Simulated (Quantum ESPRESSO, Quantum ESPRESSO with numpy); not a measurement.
Entries from a set of simulations; values are calculated unless marked as measured.

```json
{"subject": "LiCl: band edges, effective masses and transport", "lattice_ang": [[3.7999, 0.0, 0.0], [-1.8999, 3.2908, 0.0], [0.0, 0.0, 6.0383]], "atoms": [["Li", 0.6667, 0.3333, 0.8789], ["Li", 0.3333, 0.6667, 0.3789], ["Cl", 0.6667, 0.3333, 0.4961], ["Cl", 0.3333, 0.6667, 0.9961]], "method": "DFT LDA, scalar-relativistic, plane waves, PseudoDojo stringent norm-conserving pseudopotentials", "program": "Quantum ESPRESSO 7.5 and Quantum ESPRESSO with numpy post-processing", "settings_of_one_run": "cutoff 96 Ry, 6×6×4 k-mesh, fixed occupations, SCF threshold 1.00e-11 Ry", "cost": "6 runs, 9.8 min in all on 4 MPI ranks of Arm Neoverse N1, shared host (the runs of this entry)", "notes": "Semilocal functionals usually give gaps that are too small, and light masses that are too light along with them.", "results": {"gap": "5.857 eV, direct", "valence_band_maximum": "Γ", "conduction_band_minimum": "Γ", "electron_masses_m": "0.505, 0.511, 0.511", "hole_masses_m": "0.504, 3.7, 3.7", "seebeck_coefficient_at_300_k_n_type_1e19_cm_minus3_x_y_z": "-217, -217, -214 µV/K", "seebeck_coefficient_at_300_k_p_type_1e19_cm_minus3_x_y_z": "429, 429, 379 µV/K"}}
```

[Launcher and loader lines and one remark on files are left out of these logs.]

[Logs are printed without paths, hosts, clocks, repeated set-up lines and the standing remarks that a program may print on its own settings, such as how far it seeks lower states.]

[Hosts, paths, dates, database ids (printed as entryN), source tags and the programs' standing remarks are cut or masked in the printed files.]
